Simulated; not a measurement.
# H_i (antibonding, by N) in GaN (P6_3mc), charge +1

Wanted: the geometry of H_i (antibonding, by N) at charge +1 in GaN (P6_3mc), and the states that it brings. We take a cell of 72 host atoms with 1 H put in.

Main program and level: unnamed code; plane-wave PAW DFT, r2SCAN and PBEsol; relaxation and single points of a defect supercell at fixed charge in a uniform background.

### 1. The starting structure

The cell holds 73 atoms: 36 Ga, 36 N and 1 H. Its edges and angles: a = 9.550 Å, b = 9.550 Å, c = 10.368 Å, α = 90.0°, β = 90.0°, γ = 120.0°. It derives from GaN (space group P6_3mc). Nearest the centre at fractional (0.614, 0.562, 0.405): H73 at 0.00 Å, N35 at 1.03 Å, Ga58 at 1.87 Å, Ga34 at 1.87 Å, Ga33 at 1.89 Å, N67 at 2.42 Å, N43 at 2.42 Å, N60 at 2.76 Å. The cell carries charge +1.

Coordinates:

```xyz
73
Lattice="9.5498 0.0000 0.0000 -4.7749 8.2704 0.0000 0.0000 0.0000 10.3677" Properties=species:S:1:pos:R:3 pbc="T T T"
Ga    1.5916    0.9189    2.5873
Ga    0.0000    1.8379    5.1792
N     1.5916    0.9189    4.5405
N     0.0000    1.8379    1.9486
Ga    1.5916    0.9189    7.7711
Ga    0.0000    1.8379   10.3630
N     1.5916    0.9189    9.7243
N     0.0000    1.8379    7.1324
Ga    0.0000    3.6757    2.5873
Ga   -1.5916    4.5947    5.1792
N     0.0000    3.6757    4.5405
N    -1.5916    4.5947    1.9486
Ga    0.0000    3.6757    7.7711
Ga   -1.5916    4.5947   10.3630
N     0.0000    3.6757    9.7243
N    -1.5916    4.5947    7.1324
Ga   -1.5916    6.4325    2.5873
Ga   -3.1833    7.3515    5.1792
N    -1.5916    6.4325    4.5405
N    -3.1833    7.3515    1.9486
Ga   -1.5916    6.4325    7.7711
Ga   -3.1833    7.3515   10.3630
N    -1.5916    6.4325    9.7243
N    -3.1833    7.3515    7.1324
Ga    4.7749    0.9189    2.5873
Ga    3.1833    1.8379    5.1792
N     4.7749    0.9189    4.5405
N     3.1833    1.8379    1.9486
Ga    4.7749    0.9189    7.7711
Ga    3.1833    1.8379   10.3630
N     4.7749    0.9189    9.7243
N     3.1833    1.8379    7.1324
Ga    3.1833    3.6757    2.5873
Ga    1.5916    4.5947    5.1792
N     3.1833    3.6757    4.5405
N     1.5916    4.5947    1.9486
Ga    3.1833    3.6757    7.7711
Ga    1.5916    4.5947   10.3630
N     3.1833    3.6757    9.7243
N     1.5916    4.5947    7.1324
Ga    1.5916    6.4325    2.5873
Ga    0.0000    7.3515    5.1792
N     1.5916    6.4325    4.5405
N     0.0000    7.3515    1.9486
Ga    1.5916    6.4325    7.7711
Ga    0.0000    7.3515   10.3630
N     1.5916    6.4325    9.7243
N     0.0000    7.3515    7.1324
Ga    7.9582    0.9189    2.5873
Ga    6.3665    1.8379    5.1792
N     7.9582    0.9189    4.5405
N     6.3665    1.8379    1.9486
Ga    7.9582    0.9189    7.7711
Ga    6.3665    1.8379   10.3630
N     7.9582    0.9189    9.7243
N     6.3665    1.8379    7.1324
Ga    6.3665    3.6757    2.5873
Ga    4.7749    4.5947    5.1792
N     6.3665    3.6757    4.5405
N     4.7749    4.5947    1.9486
Ga    6.3665    3.6757    7.7711
Ga    4.7749    4.5947   10.3630
N     6.3665    3.6757    9.7243
N     4.7749    4.5947    7.1324
Ga    4.7749    6.4325    2.5873
Ga    3.1833    7.3515    5.1792
N     4.7749    6.4325    4.5405
N     3.1833    7.3515    1.9486
Ga    4.7749    6.4325    7.7711
Ga    3.1833    7.3515   10.3630
N     4.7749    6.4325    9.7243
N     3.1833    7.3515    7.1324
H     3.1833    4.6470    4.2032
```

Screening for the image-charge correction: ε∞ = (5.83, 5.83, 6.02), ε0 = (10.10, 10.10, 11.19), computed on the host (DFPT, PBEsol, on the r2SCAN cell), and a cell off the functional's own equilibrium shifts the ionic part.

The cell's shortest repeat is 9.5 Å.

### 2. Relaxing the atoms, r2SCAN

Each atom starts 0.05 Å or so off its site in a random direction: a symmetric start keeps its symmetry, and would miss off-centre moves and Jahn–Teller distortions. Forces are taken at one point at (¼, ¼, ¼). The cell holds 1 electron fewer than the neutral one, with a uniform background that keeps it neutral on the whole.

File qp1.relax/input.yaml:

```yaml
crystal:
  lattice:
    - [3.18327254, 0.0, 0.0]
    - [-1.59163627, 2.75679489, 0.0]
    - [0.0, 0.0, 5.18383161]
  atoms:
    - { symbol: Ga, position: [0.66666667, 0.33333333, 0.49910624] }
    - { symbol: Ga, position: [0.33333333, 0.66666667, 0.99910624] }
    - { symbol: "N", position: [0.66666667, 0.33333333, 0.87589376] }
    - { symbol: "N", position: [0.33333333, 0.66666667, 0.37589376] }
  supercell: [3, 3, 2]
  defects:
    - { interstitial: { symbol: H, position: [0.614274, 0.561881, 0.405413] } }
total_charge: 1
basis:
  ecutwfc: 500
  xc_grid: 2
hamiltonian:
  xc: r2scan
  pseudopotentials: { kind: paw, paw: { folder: soft_1 } }
kpoints:
  mp_grid: { grid: [1, 1, 1], shift: [0.25, 0.25, 0.25] }
scf:
  occupations: { method: fixed }
  max_iter: 80
output:
  forces: true
  charged_corrections: { epsilon: [5.83, 5.83, 6.02], static_epsilon: [10.1, 10.1, 11.19] }
relax:
  f_tol: 0.02
  max_steps: 80
  random_displacement: { amplitude: 0.05, seed: 4130 }
checkpoint:
  write: "../qp1.relax.run"
  compress: false
  write_wavefunctions: true
  write_every: 100000
```

Command:

```
$ dft run input.yaml --threads 4 --pin off --max-ram 15073MiB --backend cpu --events-out ev --progress --plain --runs-dir out
```

Numbers of over 12 decimals in the logs are rounded to 6 here.

Log:

```text
[... repeated set-up lines and file paths are left out, and long positions are rounded to six places ...]
Engine: dft, aarch64-unknown-linux-gnu
Pseudopotentials: kind: paw
Pseudopotential: Ga, paw, valence charge 13, recommended cutoff 500 eV (meta_gga), soft_1/Ga.paw
Pseudopotential: N, paw, valence charge 5, recommended cutoff 500 eV (meta_gga), soft_1/N.paw
Pseudopotential: H, paw, valence charge 1, recommended cutoff 500 eV (meta_gga), soft_1/H.paw
Functional definition: r2SCAN
  parameter k0 = 0.174
  parameter k1 = 0.065
  parameter a1 = 4.9479
  exchange = r2scan_x(k0 = k0, k1 = k1, a1 = a1)
  correlation = r2scan_c
Crystal: 73 atoms, lattice volume = 818.845 Å³
Basis set: ecut = 500 eV, 20899 PW (Γ), exchange–correlation on 144×144×160 points (8 copies of the dense FFT grid, shifted against one another)
Bands: 397, of which v1, the nominal top of the filled ones, is band 324 counted from 1 (323 counted from 0)
Symmetry: 1 space group operations
k-points: 1
Non-local potential: Ga, projectors of the file, l = 0: 2, l = 1: 2, l = 2: 3, l = 3: 1
Non-local potential: N, projectors of the file, l = 0: 2, l = 1: 2, l = 2: 1
Non-local potential: H, projectors of the file, l = 0: 2, l = 1: 1
PAW form: soft (Blöchl's): semilocal exchange-correlation on the pseudo side does not see the compensation charge
PAW frozen core: Ga, regenerated for the run's functional (the file was generated under x = pbe(κ = 0.804, μ = 0.219515), c = pbe(β = 0.066725))
PAW frozen core: N, regenerated for the run's functional (the file was generated under x = pbe(κ = 0.804, μ = 0.219515), c = pbe(β = 0.066725))
PAW one-centre angular grid: Ga, 590 points (default); XC on 160 Gauss nodes
PAW one-centre angular grid: N, 302 points (default); XC on 160 Gauss nodes
PAW one-centre angular grid: H, 302 points (default); XC on 160 Gauss nodes
Initial density: superposition of atomic densities (chi_scale 0.1, normalization cell, long waves kept (reshape's long-wave potential 0.05 eV rms))
Initial wavefunctions: pseudopotential atomic-orbital guess
Functional: x = r2scan, c = r2scan; τ floored in thin density (d = 2e-4 eV/Å³)
SCF iter   1: F=—  HF=-150394.106272 eV  |F-HF|=—  |Δ(HF+E_count)|=         —  Δρ=1.21e-1  dr2=9.41e1  dr2_τ=1.04e1  ethr=3.10e-3  ⟨swp⟩=4.0  Hψ=1030  notcnv=0  defer=69
preconditioner: auto → Resta (q_TF=auto, 2.624 Å⁻¹)  ε∞=4.3  [insulator: Δε(μ)=4.396 eV  Ē_g=18.062 eV  n_scr=236 (ndim 8)  ℏωp=33.0 eV  f_vac=0.000  ε∞_Penn≈4.3]
SCF iter   2: F=—  HF=-150373.389646 eV  |F-HF|=—  |Δ(HF+E_count)|=    2.07e1  Δρ=5.32e-2  dr2=1.31e1  dr2_τ=1.36e0  ethr=3.10e-3  ⟨swp⟩=3.0  Hψ=764  notcnv=0  defer=71
SCF iter   3: F=—  HF=-150374.372211 eV  |F-HF|=—  |Δ(HF+E_count)|=   9.83e-1  Δρ=1.82e-2  dr2=2.11e0  dr2_τ=1.44e-1  ethr=2.02e-3  ⟨swp⟩=2.0  Hψ=436  notcnv=0  defer=69
SCF iter   4: F=—  HF=-150374.237663 eV  |F-HF|=—  |Δ(HF+E_count)|=   1.35e-1  Δρ=4.11e-3  dr2=8.98e-2  dr2_τ=5.98e-3  ethr=3.26e-4  ⟨swp⟩=4.0  Hψ=657  notcnv=0  defer=71
SCF iter   5: F=—  HF=-150374.290700 eV  |F-HF|=—  |Δ(HF+E_count)|=   5.30e-2  Δρ=2.19e-3  dr2=3.63e-2  dr2_τ=5.21e-3  ethr=1.39e-5  ⟨swp⟩=3.0  Hψ=868  notcnv=0  defer=71
SCF iter   6: F=—  HF=-150374.279612 eV  |F-HF|=—  |Δ(HF+E_count)|=   1.11e-2  Δρ=3.82e-4  dr2=1.23e-3  dr2_τ=5.90e-5  ethr=5.60e-6  ⟨swp⟩=3.0  Hψ=766  notcnv=0  defer=71
SCF iter   7: F=—  HF=-150374.280403 eV  |F-HF|=—  |Δ(HF+E_count)|=   7.91e-4  Δρ=1.49e-4  dr2=1.23e-4  dr2_τ=1.57e-5  ethr=1.89e-7  ⟨swp⟩=3.0  Hψ=655  notcnv=0  defer=71
SCF iter   8: F=—  HF=-150374.280453 eV  |F-HF|=—  |Δ(HF+E_count)|=   5.05e-5  Δρ=6.61e-5  dr2=3.60e-5  dr2_τ=1.74e-6  ethr=1.90e-8  ⟨swp⟩=3.0  Hψ=655  notcnv=0  defer=71
SCF iter   9: F=-150374.280458 eV  HF=-150374.280460 eV  |F-HF|=2.32e-6  |Δ(HF+E_count)|=   7.14e-6  Δρ=2.28e-5  dr2=4.09e-6  dr2_τ=4.74e-7  ethr=1.54e-9  ⟨swp⟩=2.0  Hψ=1325  notcnv=0
SCF 1 converged in 9 iterations: F = -150374.280458 eV  dr2 = 4.09e-6
  greatest PAW one-centre occupation: 0.995 electrons in one spin orbital (limit 2), on the Ga atom at site 32 (counted from 0), in its partial waves of l = 2
relax step   1: F+E_penalty+E_count = -150374.28045815 eV  Δ(F+E_penalty+E_count) = +0.000e0 eV  max|allowed force component| = 4.262e0 eV/Å  Δτ_max = 0.0000 Å  (9 SCF iters, dr2 threshold 1.00e-5 eV, accepted)
[... the SCF cycles and remarks between the steps are left out from here to the last step ...]
relax step   2: F+E_penalty+E_count = -150376.59062905 eV  Δ(F+E_penalty+E_count) = -2.310e0 eV  max|allowed force component| = 1.496e0 eV/Å  Δτ_max = 0.1217 Å  (7 SCF iters, dr2 threshold 1.00e-4 eV, accepted)
relax step   3: F+E_penalty+E_count = -150377.15595649 eV  Δ(F+E_penalty+E_count) = -5.653e-1 eV  max|allowed force component| = 1.855e-1 eV/Å  Δτ_max = 0.0784 Å  (6 SCF iters, dr2 threshold 1.00e-4 eV, accepted)
relax step   4: F+E_penalty+E_count = -150377.17044318 eV  Δ(F+E_penalty+E_count) = -1.449e-2 eV  max|allowed force component| = 4.721e-2 eV/Å  Δτ_max = 0.0202 Å  (6 SCF iters, dr2 threshold 2.15e-6 eV, accepted)
SCF iter   1: F=—  HF=-150377.170213 eV  |F-HF|=—  |Δ(HF+E_count)|=         —  Δρ=3.99e-4  dr2=4.90e-4  dr2_τ=8.59e-4  ethr=7.16e-7  ⟨swp⟩=4.0  Hψ=893  notcnv=0  defer=71
SCF iter   2: F=—  HF=-150377.170553 eV  |F-HF|=—  |Δ(HF+E_count)|=   3.40e-4  Δρ=2.03e-4  dr2=1.09e-4  dr2_τ=2.50e-6  ethr=7.56e-8  ⟨swp⟩=2.0  Hψ=745  notcnv=0  defer=67
SCF iter   3: F=—  HF=-150377.170563 eV  |F-HF|=—  |Δ(HF+E_count)|=   1.00e-5  Δρ=3.37e-5  dr2=9.32e-6  dr2_τ=1.29e-6  ethr=1.69e-8  ⟨swp⟩=2.0  Hψ=654  notcnv=0  defer=67
SCF iter   4: F=—  HF=-150377.171074 eV  |F-HF|=—  |Δ(HF+E_count)|=   5.11e-4  Δρ=1.58e-5  dr2=1.79e-6  dr2_τ=2.92e-7  ethr=1.44e-9  ⟨swp⟩=3.0  Hψ=655  notcnv=0  defer=67
SCF iter   5: F=—  HF=-150377.171074 eV  |F-HF|=—  |Δ(HF+E_count)|=   1.70e-7  Δρ=5.85e-6  dr2=3.19e-7  dr2_τ=1.17e-8  ethr=2.76e-10  ⟨swp⟩=2.0  Hψ=654  notcnv=0  defer=67
SCF iter   6: F=-150377.171074 eV  HF=-150377.171074 eV  |F-HF|=3.37e-8  |Δ(HF+E_count)|=   2.26e-8  Δρ=2.32e-6  dr2=4.21e-8  dr2_τ=2.12e-9  ethr=1.54e-11  ⟨swp⟩=4.0  Hψ=1341  notcnv=0
SCF 5 converged in 6 iterations: F = -150377.171074 eV  dr2 = 4.21e-8
relax step   5: F+E_penalty+E_count = -150377.17107373 eV  Δ(F+E_penalty+E_count) = -6.305e-4 eV  max|allowed force component| = 1.934e-2 eV/Å  Δτ_max = 0.0030 Å  (6 SCF iters, accepted)
NSCF: frozen V_eff on 1 k-points
the band table was solved once a step of the walk had ended and its energy, with any forces and stress, was formed, with the checks that follow a solve (1506 applications of the Hamiltonian). They found nothing against the state; [...]
iter 1 solved again at ethr=6.48e-12 eV; its pass at ethr=3.10e-3 eV (dr2=4.20e-8 eV) is discarded
SCF iter   1: F=—  HF=-150377.171074 eV  |F-HF|=—  |Δ(HF+E_count)|=         —  Δρ=2.32e-6  dr2=4.21e-8  dr2_τ=2.12e-9  ethr=6.48e-12  ⟨swp⟩=1.0  Hψ=1103  notcnv=0
SCF iter   2: F=-150377.171074 eV  HF=-150377.171074 eV  |F-HF|=1.46e-10  |Δ(HF+E_count)|=   1.02e-8  Δρ=1.11e-6  dr2=1.18e-8  dr2_τ=4.73e-10  ethr=6.48e-12  ⟨swp⟩=4.0  Hψ=1057  notcnv=0
SCF 6 converged in 2 iterations: F = -150377.171074 eV  dr2 = 1.18e-8
NSCF: frozen V_eff on 1 k-points
the band table was solved once a step of the walk had ended and its energy, with any forces and stress, was formed, with the checks that follow a solve (1123 applications of the Hamiltonian). They found nothing against the state; [...]
SCF converged after 2 iterations
Free energy (F): -150377.171074 eV
Harris-Foulkes:  -150377.171074 eV  (|F-HF|=1.46e-10)
Internal energy: -150377.171074 eV  (E = F + TS)
E sigma→0 (E₀):  -150377.171074 eV
Fermi energy:    9.170506 eV
--- Per-component energies (eV) ---
  E_band       = -540.000046
  E_kinetic    = 8660.640372
  E_local      = -50973.359870  (includes V_loc(G=0)·N_el)
  E_nonlocal   = -1909.495404
  E_hartree    = 32363.873940
  E_xc         = -4171.930080
  E_vxc        = -5042.161654  (∫ρ·V_xc dr)
  E_paw        = -77092.001464  (= ΣΔE_a)
  E_vpaw       = -16278.040695  (= ΣTr[D̂ρ^β])
  E_aug_tail   = 0.000791  (compensation charges beyond the density's cutoff)
  E_vtau       = 274.669431  (kinetic-family band-sum trace: ∫τ·v_τ [+ j·A + Jᵃ·Aᵃ] dr)
  E_ewald      = -57230.324674
  E_core_change = -24.574685  (= ΣΔE_core)
  E_smearing   = -0.000000  (= −TS)
  E_closure    = -0.000000  (closes the sum)
  E_deformation_potential = 18.131175  (in the stress; not in F)
  Σ components = -150377.171074   (vs F -150377.171074, Δ=0.00e0)
--- Forces (eV/Å), atoms counted from 1 ---
  atom   1  Ga    -0.00016577    -0.00204650    -0.00427098
  atom   2  Ga    -0.00228126    -0.00232225     0.00187450
  [... 30 atoms left out ...]
  atom  33  Ga     0.00036520    -0.00488372     0.01369662
  atom  34  Ga    -0.00412351    -0.00568369     0.00267911
  atom  35  N      0.00612489     0.00255473    -0.01923518
  atom  36  N     -0.00343863    -0.00120274     0.00515863
  [... 6 atoms left out ...]
  atom  43  N      0.00174717     0.00136788    -0.00230612
  [... 14 atoms left out ...]
  atom  58  Ga    -0.00349953    -0.01430254    -0.00018680
  [... 1 atom left out ...]
  atom  60  N      0.00250305     0.00203130     0.00055004
  [... 5 atoms left out ...]
  atom  66  Ga     0.00030870    -0.00110199    -0.00281397
  atom  67  N     -0.00146523     0.00734683    -0.00125061
  [... 5 atoms left out ...]
  atom  73  H     -0.00207764     0.00781290     0.00955001
  max |Σ_I F_I| component: 8.26e-3 eV/Å
--- Charged-cell corrections in eV (Makov–Payne, q = +1.000 e, ε = [10.100, 10.100, 11.190]) ---
  F (periodic)     = -150377.171074  (uncorrected; the corrections below are reported, never added to it)
  E_corr1          = +0.209877  (monopole, q²α_M/2ε̄L, of the cell on which ε is isotropic)
  F Makov-Payne    = -150376.961197  (F + E_corr1; no measured alignment; for a localised charge, not one spread in a band: unchecked)
  no potential alignment in this run, which stands beside a crystal: run the host's input off dft write-host-input, and read the two finished runs by dft place-levels (neither reads a slab, a wire or a sheet, whose cell leaves a vacuum)
--- Band table (eV) ---
  k-point 0: bands = ["-8.1019", "-7.0766", "-6.9030", "-6.8737", [... 389 left out ...] "18.5588", "18.6523", "18.8489", "18.9542"]
--- Relaxed structure (5 steps of the walk, 5 accepted, 0 SCFs on fresh bases) ---
  F+E_penalty+E_count = -150377.17107373 eV   max|allowed force component| = 1.934e-2 eV/Å
  atoms:
    - { symbol: Ga, position: [0.219749, 0.109223, 0.248234] }
    - { symbol: Ga, position: [0.108408, 0.221687, 0.500419] }
    [... 30 atoms left out ...]
    - { symbol: Ga, position: [0.551948, 0.437379, 0.234549] }
    - { symbol: Ga, position: [0.431773, 0.558373, 0.507379] }
    - { symbol: N, position: [0.563622, 0.460747, 0.434622] }
    - { symbol: N, position: [0.443218, 0.553682, 0.187556] }
    [... 6 atoms left out ...]
    - { symbol: N, position: [0.553693, 0.776572, 0.438615] }
    [... 14 atoms left out ...]
    - { symbol: Ga, position: [0.792588, 0.558493, 0.507684] }
    [... 1 atom left out ...]
    - { symbol: N, position: [0.776972, 0.553817, 0.187450] }
    [... 5 atoms left out ...]
    - { symbol: Ga, position: [0.776858, 0.888844, 0.501163] }
    - { symbol: N, position: [0.887566, 0.776466, 0.438387] }
    [... 5 atoms left out ...]
    - { symbol: H, position: [0.623195, 0.578058, 0.400086] }
```

The job ended after 2.4 min (4 threads of Arm Neoverse V2, shared host; peak memory 2.8 GiB).

The steps of the relaxation:

```tsv
step	energy less that of the first step (eV)	largest force component (eV/Å)
1	0.0000	4.2622
2	-2.3102	1.4961
3	-2.8755	0.1855
4	-2.8900	0.0472
5	-2.8906	0.0193
```

The atoms that moved most (Å, from the sites as typed, ahead of the random displacement, the mean shift of all atoms taken out):

```tsv
atom	dx	dy	dz	length
Ga33	0.004	-0.059	-0.156	0.167
Ga58	0.132	0.024	0.083	0.158
Ga34	-0.130	0.023	0.080	0.155
H73	0.012	0.133	-0.056	0.145
N35	0.003	0.134	-0.035	0.139
Ga26	-0.004	-0.052	0.011	0.054
N28	0.002	-0.049	-0.022	0.053
N64	0.016	0.002	0.036	0.040
```

The largest force component ends at 0.0193 eV/Å, within the tolerance of 0.02 eV/Å. The energy fell by 2.89 eV, counted from the randomly displaced start.

Neighbours of H73 at the end:

```tsv
atom	distance (Å)
N35	1.034
Ga58	2.049
Ga34	2.067
Ga33	2.073
N67	2.310
N43	2.335
N60	2.722
N36	2.732
Ga65	2.771
Ga66	2.776
Ga41	2.781
```

[end of part 1 of 2]

[Logs are printed without paths, hosts, clocks, repeated set-up lines and the standing remarks that a program may print on its own settings, such as how far it seeks lower states.]

[Hosts, paths, dates, database ids (printed as entryN), source tags and the programs' standing remarks are cut or masked in the printed files.]

[A defect's name tells the site on which it was built; relaxed atoms can leave that site.]

[For some hosts the program warned that the k-mesh of the response run may be too coarse for force constants and the static dielectric constant; such warnings are not shown here.]
